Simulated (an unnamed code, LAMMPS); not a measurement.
## Glassy 64SiO2-28Al2O3-4SrO-4Li2O (mol %) (88 atoms): cost and accuracy of settings

One fixed geometry of glassy 64SiO2-28Al2O3-4SrO-4Li2O (mol %) (88 atoms) is solved on a ladder of settings. A setting counts as converged where the r.m.s. difference of forces stays under 1 % of the r.m.s. force.

Program: the unnamed code. Level of theory: Kohn-Sham DFT, PBE, PAW (set soft_2), plane waves. Results are calculated unless marked as measured.

### Step 1. Starting point

The cell holds 88 atoms: 16 Si, 14 Al, 1 Sr, 2 Li and 55 O. Its edges and angles: a = 10.156 Å, b = 10.156 Å, c = 10.156 Å, α = 90.0°, β = 90.0°, γ = 90.0°. 88 atoms (16 Si, 14 Al, 1 Sr, 2 Li, 55 O) placed at random at 2.58 g/cm³, melted at 4000 K for 10 ps at fixed volume with the Morse and Coulomb pair potential with partial charges (Pedone, Malavasi, Menziani, Cormack and Segre, J. Phys. Chem. B 110, 11780 (2006)). Quenched from 4000 K to 300 K at 200 K/ps and fixed volume, held 10 ps at zero pressure.

Before any run, some limits are plain. The quench rate of 200 K/ps is orders of magnitude faster than experiment, which tends to freeze in extra defects. The starting topology of bonds comes from the classical model, and needn't be the one that DFT or experiment would give. Only the Γ point is sampled in the main run, in a cell whose shortest periodic width is 10 Å.

### Step 2. The classical run that made the cell

A classical potential supplies the starting structure, since it reaches far longer times than DFT.

This step: classical MD, Morse and Coulomb pair potential with partial charges (Pedone, Malavasi, Menziani, Cormack and Segre, J. Phys. Chem. B 110, 11780 (2006)) (LAMMPS 22 Jul 2025 - Update 4).

The input, in.lmp:

```
# melt-quench of Si16Al14Sr1Li2O55
units metal
atom_style charge
boundary p p p
region box block 0 10.5166 0 10.5166 0 10.5166
create_box 5 box
mass 1 28.0850   # Si
mass 2 26.9815   # Al
mass 3 87.6200   # Sr
mass 4 6.9400   # Li
mass 5 15.9990   # O
create_atoms 1 random 16 382916 NULL overlap 1.5 maxtry 2000
create_atoms 2 random 14 382923 NULL overlap 1.5 maxtry 2000
create_atoms 3 random 1 382930 NULL overlap 1.5 maxtry 2000
create_atoms 4 random 2 382937 NULL overlap 1.5 maxtry 2000
create_atoms 5 random 55 382944 NULL overlap 1.5 maxtry 2000
pair_style hybrid/overlay pedone 5.5 coul/long 8.0
pair_coeff * * coul/long
pair_coeff 1 5 pedone 0.340554 2.006700 2.100000 1   # Si-O
pair_coeff 2 5 pedone 0.361581 1.900442 2.164818 0.9   # Al-O
pair_coeff 3 5 pedone 0.019623 1.886000 3.328330 3   # Sr-O
pair_coeff 4 5 pedone 0.001114 3.429506 2.681360 1   # Li-O
pair_coeff 5 5 pedone 0.042395 1.379316 3.618701 22   # O-O
set type 1 charge 2.4
set type 2 charge 1.8
set type 3 charge 1.2
set type 4 charge 0.6
set type 5 charge -1.2
kspace_style pppm 1.0e-4
neigh_modify delay 0 every 1 check yes
thermo_style custom step time temp pe press density
thermo_modify norm yes
timestep 0.002
thermo 100
# [... 15 lines left out ...]
fix md all nvt temp 4000 300 0.2
run 9250 post no
unfix md
thermo 1666
fix md all npt temp 300 300 0.2 iso 0 0 2
run 5000 post no
unfix md
write_dump all custom glass.dump id type xs ys zs modify sort id
```

Run with:

```
$ lmp -in in.lmp -log none -nocite
```

Numbers of over 12 decimals in the logs are rounded to 6 here.

What it wrote:

```text
LAMMPS (22 Jul 2025 - Update 4)
Created orthogonal box = (0 0 0) to (10.5166 10.5166 10.5166)
Created 16 atoms
Created 14 atoms
Created 1 atoms
Created 2 atoms
Created 55 atoms
PPPM initialization ...
  G vector (1/distance) = 0.38569895
  grid = 12 12 12
  estimated relative force accuracy = 5.0140701e-05
   Step          Time           Temp          PotEng         Press         Density
         0   0              0              0.01715535     799490.15      2.5819781
        76   0.152          0             -15.129012     -25476.29       2.5819781
76 steps with 88 atoms
Minimization stats:
  Stopping criterion = energy tolerance
  Energy initial, next-to-last, final =
    0.0171553498681502  -15.1280241131535  -15.1290115752177
  Force two-norm initial, final = 332.36975 1.6404441
  Iterations, force evaluations = 76 100
   Step          Time           Temp          PotEng         Press         Density
[... 7 lines left out ...]
      2499   4.998          4002.404      -14.555258      5974.2039      2.5819781
      3332   6.664          4165.467      -14.629261     -14815.135      2.5819781
      4165   8.33           4024.8377     -14.671732     -12498.099      2.5819781
      4998   9.996          4618.2337     -14.636707     -9352.1041      2.5819781
      5831   11.662         3957.9504     -14.645063      6850.8411      2.5819781
[... 1 line left out ...]
5000 steps with 88 atoms
   Step          Time           Temp          PotEng         Press         Density
[... 12 lines left out ...]
9250 steps with 88 atoms
   Step          Time           Temp          PotEng         Press         Density
[... 1 line left out ...]
     16660   33.32          326.2789      -15.339084      5765.1384      2.8214323
     18326   36.652         320.30484     -15.345863      1483.4549      2.8344924
     19992   39.984         342.11263     -15.34073       3164.2614      2.8179823
     20250   40.5           281.2345      -15.347163      8518.2467      2.866605
5000 steps with 88 atoms
```

### Step 3. Plane-wave single point

This run is the reference for what follows, at a cutoff of 420 eV.

The input, input.yaml:

```yaml
crystal:
  lattice:
    - [10.15633, 0.0, 0.0]
    - [0.0, 10.15633, 0.0]
    - [0.0, 0.0, 10.15633]
  atoms:
    - { symbol: Si, position: [0.57164, 0.85166, 0.87238] }
    - { symbol: Si, position: [0.70185, 0.50802, 0.22239] }
    - { symbol: Si, position: [0.16538, 0.4681, 0.62102] }
    - { symbol: Si, position: [0.65032, 0.05705, 0.67123] }
    - { symbol: Si, position: [0.05353, 0.20927, 0.26053] }
    - { symbol: Si, position: [0.28488, 0.82039, 0.97274] }
    - { symbol: Si, position: [0.41053, 0.21742, 0.6904] }
    - { symbol: Si, position: [0.7754, 0.85705, 0.49682] }
    - { symbol: Si, position: [0.95886, 0.25263, 0.56305] }
    - { symbol: Si, position: [0.29115, 0.81863, 0.50172] }
    - { symbol: Si, position: [0.71014, 0.59453, 0.8065] }
    - { symbol: Si, position: [0.19933, 0.06751, 0.85478] }
    - { symbol: Si, position: [0.07564, 0.61932, 0.86014] }
    - { symbol: Si, position: [0.59526, 0.06777, 0.0996] }
    - { symbol: Si, position: [0.35586, 0.21058, 0.20651] }
    - { symbol: Si, position: [0.72431, 0.32625, 0.98942] }
    - { symbol: Al, position: [0.40213, 0.47514, 0.10314] }
    - { symbol: Al, position: [0.25143, 0.11021, 0.45495] }
    - { symbol: Al, position: [0.0365, 0.32007, 0.97732] }
    - { symbol: Al, position: [0.35964, 0.46137, 0.39737] }
    - { symbol: Al, position: [0.51902, 0.66922, 0.57947] }
    - { symbol: Al, position: [0.79934, 0.49665, 0.51977] }
    - { symbol: Al, position: [0.85925, 0.97498, 0.22119] }
    - { symbol: Al, position: [0.24744, 0.68198, 0.24063] }
    - { symbol: Al, position: [0.4268, 0.49356, 0.80529] }
    - { symbol: Al, position: [0.00579, 0.69423, 0.57642] }
    - { symbol: Al, position: [0.85026, 0.82346, 0.94416] }
    - { symbol: Al, position: [0.92589, 0.72742, 0.23631] }
    - { symbol: Al, position: [0.02796, 0.96724, 0.61723] }
    - { symbol: Al, position: [0.87912, 0.13133, 0.82874] }
    - { symbol: Sr, position: [0.64433, 0.24105, 0.40918] }
    - { symbol: Li, position: [0.38611, 0.89984, 0.27104] }
    - { symbol: Li, position: [0.08121, 0.50763, 0.31305] }
    - { symbol: O, position: [0.94696, 0.12961, 0.66311] }
    - { symbol: O, position: [0.98188, 0.07964, 0.23271] }
    - { symbol: O, position: [0.32866, 0.73567, 0.37531] }
    - { symbol: O, position: [0.10331, 0.18037, 0.89739] }
    - { symbol: O, position: [0.30028, 0.51444, 0.23537] }
    - { symbol: O, position: [0.42046, 0.82086, 0.89012] }
    - { symbol: O, position: [0.28288, 0.4866, 0.71447] }
    - { symbol: O, position: [0.74719, 0.37657, 0.13903] }
    - { symbol: O, position: [0.78903, 0.57144, 0.6746] }
    - { symbol: O, position: [0.04708, 0.3113, 0.14418] }
    - { symbol: O, position: [0.59934, 0.94907, 0.99773] }
    - { symbol: O, position: [0.30919, 0.78497, 0.12735] }
    - { symbol: O, position: [0.0663, 0.34803, 0.63083] }
    - { symbol: O, position: [0.13965, 0.79424, 0.53362] }
    - { symbol: O, position: [0.63645, 0.20182, 0.01321] }
    - { symbol: O, position: [0.79672, 0.62449, 0.19209] }
    - { symbol: O, position: [0.7037, 0.46785, 0.90478] }
    - { symbol: O, position: [0.42117, 0.29937, 0.33044] }
    - { symbol: O, position: [0.36277, 0.3023, 0.08386] }
    - { symbol: O, position: [0.07669, 0.68825, 0.23799] }
    - { symbol: O, position: [0.7037, 0.05595, 0.2126] }
    - { symbol: O, position: [0.07053, 0.58857, 0.69213] }
    - { symbol: O, position: [0.10054, 0.03994, 0.48735] }
    - { symbol: O, position: [0.2039, 0.48669, 0.47264] }
    - { symbol: O, position: [0.18691, 0.72101, 0.90056] }
    - { symbol: O, position: [0.33506, 0.12219, 0.79174] }
    - { symbol: O, position: [0.7194, 0.47448, 0.37588] }
    - { symbol: O, position: [0.00353, 0.26502, 0.40327] }
    - { symbol: O, position: [0.72831, 0.00908, 0.52741] }
    - { symbol: O, position: [0.52868, 0.13817, 0.61242] }
    - { symbol: O, position: [0.86783, 0.2679, 0.9365] }
    - { symbol: O, position: [0.84946, 0.86099, 0.35988] }
    - { symbol: O, position: [0.90389, 0.83554, 0.60253] }
    - { symbol: O, position: [0.87274, 0.97127, 0.88062] }
    - { symbol: O, position: [0.23966, 0.9764, 0.9725] }
    - { symbol: O, position: [0.39341, 0.7773, 0.60884] }
    - { symbol: O, position: [0.39611, 0.54081, 0.96048] }
    - { symbol: O, position: [0.21903, 0.17391, 0.27044] }
    - { symbol: O, position: [0.6595, 0.75819, 0.52119] }
    - { symbol: O, position: [0.82281, 0.32462, 0.55816] }
    - { symbol: O, position: [0.93133, 0.68696, 0.87919] }
    - { symbol: O, position: [0.1388, 0.97049, 0.74389] }
    - { symbol: O, position: [0.30715, 0.2385, 0.57473] }
    - { symbol: O, position: [0.56061, 0.60234, 0.73787] }
    - { symbol: O, position: [0.33879, 0.97352, 0.4519] }
    - { symbol: O, position: [0.47974, 0.33018, 0.76975] }
    - { symbol: O, position: [0.68688, 0.74194, 0.89079] }
    - { symbol: O, position: [0.06326, 0.47907, 0.92299] }
    - { symbol: O, position: [0.7261, 0.14956, 0.76482] }
    - { symbol: O, position: [0.55497, 0.51622, 0.1731] }
    - { symbol: O, position: [0.92749, 0.60544, 0.45716] }
    - { symbol: O, position: [0.45487, 0.09155, 0.17433] }
    - { symbol: O, position: [0.88816, 0.85416, 0.10945] }
    - { symbol: O, position: [0.46819, 0.53335, 0.49448] }
    - { symbol: O, position: [0.60625, 0.92814, 0.7435] }
kpoints:
  mp_grid: { grid: [1, 1, 1] }
hamiltonian:
  xc: pbe
scf:
  occupations: { method: fixed }
output:
  forces: true
  stress: true
  populations: intrinsic
  dos:
    method: { smearing: { sigma: 0.15 } }
    de: 0.1
    projected: { site_lists: { Al: [Al], Li: [Li], O: [O], Si: [Si], Sr: [Sr] } }
  eigenvalues: true
  write_density: true
  write_potential: true
  volumetric_format: npy
```

Run with:

```
$ dft run input.yaml --threads 4 --pin off --max-ram 8192MiB --backend cpu --events-out ev --progress --plain --runs-dir out
```

What it wrote:

```text
Engine: dft, aarch64-unknown-linux-gnu
Pseudopotentials: kind: paw
Pseudopotential: Si, paw, valence charge 4, recommended cutoff 420 eV (normal), Si.paw
Pseudopotential: Al, paw, valence charge 3, recommended cutoff 420 eV (normal), Al.paw
Pseudopotential: Sr, paw, valence charge 10, recommended cutoff 420 eV (normal), Sr.paw
Pseudopotential: Li, paw, valence charge 3, recommended cutoff 420 eV (normal), Li.paw
Pseudopotential: O, paw, valence charge 6, recommended cutoff 420 eV (normal), O.paw
[... 5 lines on functional and potentials left out ...]
Crystal: 88 atoms, lattice volume = 1047.636 Å³
Basis set: ecut = 420 eV, 20377 PW (Γ), exchange–correlation on 144×144×144 points (8 copies of the dense FFT grid, shifted against one another)
Bands: 314, of which v1, the nominal top of the filled ones, is band 226 counted from 1 (225 counted from 0)
Symmetry: 1 space group operations
Space group: P1 (ITA 1), of the structure as read, at distance tolerance 1.0e-4 Å
k-points: 1
[... 11 lines on functional and potentials left out ...]
Initial density: superposition of atomic densities (neutral atoms: chi_scale 0, normalization atom), corrected by the library's trained network
Initial wavefunctions: pseudopotential atomic-orbital guess
Functional: x = pbe(κ = 0.804, μ = 0.219515), c = pbe(β = 0.066725)
SCF iter   1: F=—  HF=-52958.035162 eV  |F-HF|=—  |Δ(HF+E_count)|=         —  Δρ=2.36e-3  dr2=6.88e-2  ethr=1.77e-3  ⟨swp⟩=5.0  Hψ=1207  notcnv=0  defer=84
preconditioner: auto → Resta (q_TF=auto, 2.372 Å⁻¹)  ε∞=3.2  [insulator: Δε(μ)=3.823 eV  Ē_g=16.176 eV  n_scr=250 (ndim 8)  ℏωp=24.2 eV  f_vac=0.086  ε∞_Penn≈3.2]
SCF iter   2: F=—  HF=-52958.040051 eV  |F-HF|=—  |Δ(HF+E_count)|=   4.89e-3  Δρ=1.28e-3  dr2=1.62e-2  ethr=1.52e-5  ⟨swp⟩=3.0  Hψ=535  notcnv=0  defer=86
SCF iter   3: F=—  HF=-52958.042263 eV  |F-HF|=—  |Δ(HF+E_count)|=   2.21e-3  Δρ=5.46e-4  dr2=4.30e-3  ethr=3.59e-6  ⟨swp⟩=2.0  Hψ=402  notcnv=0  defer=86
SCF iter   4: F=—  HF=-52958.042259 eV  |F-HF|=—  |Δ(HF+E_count)|=   3.46e-6  Δρ=1.50e-4  dr2=2.86e-4  ethr=9.51e-7  ⟨swp⟩=2.0  Hψ=402  notcnv=0  defer=86
SCF iter   5: F=—  HF=-52958.042287 eV  |F-HF|=—  |Δ(HF+E_count)|=   2.79e-5  Δρ=8.38e-5  dr2=6.21e-5  ethr=6.33e-8  ⟨swp⟩=2.0  Hψ=406  notcnv=0  defer=86
SCF iter   6: F=—  HF=-52958.043419 eV  |F-HF|=—  |Δ(HF+E_count)|=   1.13e-3  Δρ=3.32e-5  dr2=1.05e-5  ethr=1.37e-8  ⟨swp⟩=2.0  Hψ=454  notcnv=0  defer=83
SCF iter   7: F=—  HF=-52958.043421 eV  |F-HF|=—  |Δ(HF+E_count)|=   1.45e-6  Δρ=9.54e-6  dr2=9.46e-7  ethr=2.32e-9  ⟨swp⟩=2.0  Hψ=410  notcnv=0  defer=83
SCF iter   8: F=—  HF=-52958.043421 eV  |F-HF|=—  |Δ(HF+E_count)|=   8.06e-7  Δρ=6.80e-6  dr2=3.79e-7  ethr=2.09e-10  ⟨swp⟩=2.0  Hψ=453  notcnv=0  defer=83
SCF iter   9: F=-52958.043421 eV  HF=-52958.043421 eV  |F-HF|=1.32e-8  |Δ(HF+E_count)|=   2.86e-8  Δρ=1.36e-6  dr2=2.04e-8  ethr=2.21e-11  ⟨swp⟩=24.0  Hψ=3150  notcnv=0
SCF 1 converged in 9 iterations: F = -52958.043421 eV  dr2 = 2.04e-8
  greatest PAW one-centre occupation: 1.000 electrons in one spin orbital (limit 2), on the Li atom at site 31 (counted from 0), in its partial waves of l = 0
SCF converged after 9 iterations
Free energy (F): -52958.043421 eV
Harris-Foulkes:  -52958.043421 eV  (|F-HF|=1.32e-8)
Internal energy: -52958.043421 eV  (E = F + TS)
E sigma→0 (E₀):  -52958.043421 eV
Fermi energy:    4.611201 eV
--- Per-component energies (eV) ---
  E_band       = -1581.810822
  E_kinetic    = 11240.457572
  E_local      = -27231.497941  (includes V_loc(G=0)·N_el)
  E_nonlocal   = 3318.175560
  E_hartree    = 9947.171880
  E_xc         = -5759.479215
  E_vxc        = -6609.815676  (∫ρ·V_xc dr)
  E_paw        = -26242.486011  (= ΣΔE_a)
  E_vpaw       = -2193.609338  (= ΣTr[D̂ρ^β])
  E_aug_tail   = 0.141372  (compensation charges beyond the density's cutoff)
  E_ewald      = -18230.526640
  E_smearing   = -0.000000  (= −TS)
  E_closure    = -0.000000  (closes the sum)
  Σ components = -52958.043421   (vs F -52958.043421, Δ=0.00e0)
--- Forces (eV/Å), atoms counted from 1 ---
  atom   1  Si    -1.86644689     1.48931306     1.48133951
  atom   2  Si    -0.67200774    -0.76212357    -0.57920351
  atom   3  Si     0.03500587    -0.73271337     0.72786742
  atom   4  Si     0.46403357     0.15140958    -1.81190800
  atom   5  Si     0.33311935     0.69844506     1.16558960
  atom   6  Si     0.64591083     1.08102535     0.58590657
  atom   7  Si    -0.71535835    -0.54710695     0.55471285
  atom   8  Si    -0.29406424     0.14912646     2.19532181
  atom   9  Si     2.62611419     0.31394823    -0.98591427
  atom  10  Si     0.73219495     2.27087954     0.05994851
  atom  11  Si    -1.05634816    -1.22964660     0.17848606
  atom  12  Si     0.86178096    -0.66047681    -3.43403312
  atom  13  Si    -1.52669251    -0.39399213    -0.66407317
  atom  14  Si     0.78918536     2.22005625    -1.67904220
[...]
atom  87  O      1.70567567    -0.13293025     0.50791765
  atom  88  O     -0.49790126    -1.48635290    -0.64693408
  max |Σ_I F_I| component: 1.05e-4 eV/Å
--- Stress (GPa, compression-positive) ---
       11.994073      -1.911403       1.603064
       -1.911401       8.899652      -2.010072
        1.603056      -2.010080      10.064819
  P = ⅓ Tr σ = 10.3195 GPa (103.195 kbar)
--- Band table (eV) ---
  k-point 0: bands = ["-39.9409", "-39.8042", "-29.0067", "-16.8063", [... 298 levels ...], "14.9194", "14.9227", "14.9863", "15.1095", "15.1191", "15.1879", "15.2433", "15.2597", "15.3087", "15.3659", "15.4076", "15.4542"]
--- intrinsic populations: 88 sites ---
  site symbol       q [e]
     0     Si      2.2023
     1     Si      2.2818
     2     Si      2.2511
[...]
87      O      6.8726
  spilling = 0.000000 (of n_electrons = 452.000000)
```

Elapsed: 15 s, on 4 threads of Arm Neoverse V2, shared host; peak memory 1.3 GiB.

Numbers from this run:

```yaml
free_energy: -52958.0434 eV
free_energy_per_atom: -601.7959 eV/atom
scf_cycles: 9
pressure: 10.32 GPa
r_m_s_force_component: 1.185 eV/Å
longest_force: 4.967 eV/Å
fermi_energy: 4.611 eV
spacing_of_highest_filled_and_lowest_empty_level: 3.717 eV
```

The r.m.s. force component of 1.2 eV/Å and the pressure of 10 GPa set the scale for the differences below.

### Step 4. Cutoff 300 eV

The basis is cut, and this run measures the price in accuracy. It goes from 420 to 300 eV.

input.yaml, the sections that differ from step 3:

```yaml
output:
  forces: true
  stress: true
  populations: true
  dos:
    method: { smearing: { sigma: 0.08 } }
    de: 0.1
    projected: { site_lists: { Al: [Al], Li: [Li], O: [O], Si: [Si], Sr: [Sr] } }
  eigenvalues: true
basis:
  ecutwfc: "300 eV"
# crystal, kpoints, hamiltonian, scf: as in step 3
```

What it wrote:

```text
Warning: basis.ecutwfc = 300 eV is below the records' recommended 420 eV, and the density's cutoff is lower with it unless basis.ecutrho_ratio is high enough to keep the records' density cutoff: compare with a run at a higher cutoff
[...]
Crystal: 88 atoms, lattice volume = 1047.636 Å³
Basis set: ecut = 300 eV, 12293 PW (Γ), exchange–correlation on 120×120×120 points (8 copies of the dense FFT grid, shifted against one another)
Bands: 314, of which v1, the nominal top of the filled ones, is band 226 counted from 1 (225 counted from 0)
Symmetry: 1 space group operations
[...]
k-points: 1
[...]
SCF iter   1: F=—  HF=-52932.010711 eV  |F-HF|=—  |Δ(HF+E_count)|=         —  Δρ=1.89e-2  dr2=9.18e-1  ethr=1.77e-3  ⟨swp⟩=5.0  Hψ=1144  notcnv=0  defer=86
[...]
SCF iter  10: F=-52932.076716 eV  HF=-52932.076716 eV  |F-HF|=3.94e-9  |Δ(HF+E_count)|=   2.61e-8  Δρ=7.67e-7  dr2=4.98e-9  ethr=2.21e-11  ⟨swp⟩=4.0  Hψ=839  notcnv=0
SCF 1 converged in 10 iterations: F = -52932.076716 eV  dr2 = 4.98e-9
[...]
SCF converged after 10 iterations
Free energy (F): -52932.076716 eV
[...]
Internal energy: -52932.076716 eV  (E = F + TS)
E sigma→0 (E₀):  -52932.076716 eV
Fermi energy:    4.605529 eV
[...]
--- Forces (eV/Å), atoms counted from 1 ---
  atom   1  Si    -1.87983567     1.49069380     1.47856229
  atom   2  Si    -0.67572408    -0.74433087    -0.58044928
  atom   3  Si     0.02108681    -0.70124993     0.74893641
  atom   4  Si     0.50297371     0.13052189    -1.83480207
  atom   5  Si     0.36782797     0.68011177     1.17852427
  atom   6  Si     0.63107097     1.08476411     0.59621403
  atom   7  Si    -0.71639758    -0.53667132     0.55923697
  atom   8  Si    -0.30063939     0.12426564     2.21298789
  atom   9  Si     2.64857156     0.28017001    -1.04664433
  atom  10  Si     0.72496544     2.33473095     0.06824381
  atom  11  Si    -1.02329815    -1.17540972     0.22633062
  atom  12  Si     0.85023332    -0.65166855    -3.43191781
  atom  13  Si    -1.50198971    -0.40693005    -0.70440966
  atom  14  Si     0.78061478     2.23222302    -1.70239345
[...]
atom  87  O      1.72517022    -0.13713647     0.53747697
  atom  88  O     -0.51024591    -1.47417923    -0.65731490
  max |Σ_I F_I| component: 7.30e-4 eV/Å
--- Stress (GPa, compression-positive) ---
       12.177008      -1.849145       1.630147
       -1.849142       9.074557      -1.953567
        1.630139      -1.953576      10.145229
  P = ⅓ Tr σ = 10.4656 GPa (104.656 kbar)
--- Band table (eV) ---
[...]
--- Löwdin populations: 88 sites ---
  site symbol       q [e]
     0     Si      2.1695
     1     Si      2.2496
     2     Si      2.2205
[...]
87      O      6.7916
  spilling = 0.010611 (of n_electrons = 452.000000)
```

Wall time 9.3 s (4 threads); peak memory 0.89 GiB.

The program notes that the cutoff lies under the one recommended for these potentials.

Forces differ from the reference by 39 meV/Å r.m.s., 3.3 % of their size, over a tolerance of 1 %; the energy by +295 meV/atom, the pressure by +0.15 GPa and the gap by -0.040 eV. The setting is coarser than the default on purpose.

(Continued in part 2 of 3.)

[Logs are printed without paths, hosts, clocks, repeated set-up lines and the standing remarks that a program may print on its own settings, such as how far it seeks lower states.]

[Hosts, paths, dates, database ids (printed as entryN), source tags and the programs' standing remarks are cut or masked in the printed files.]
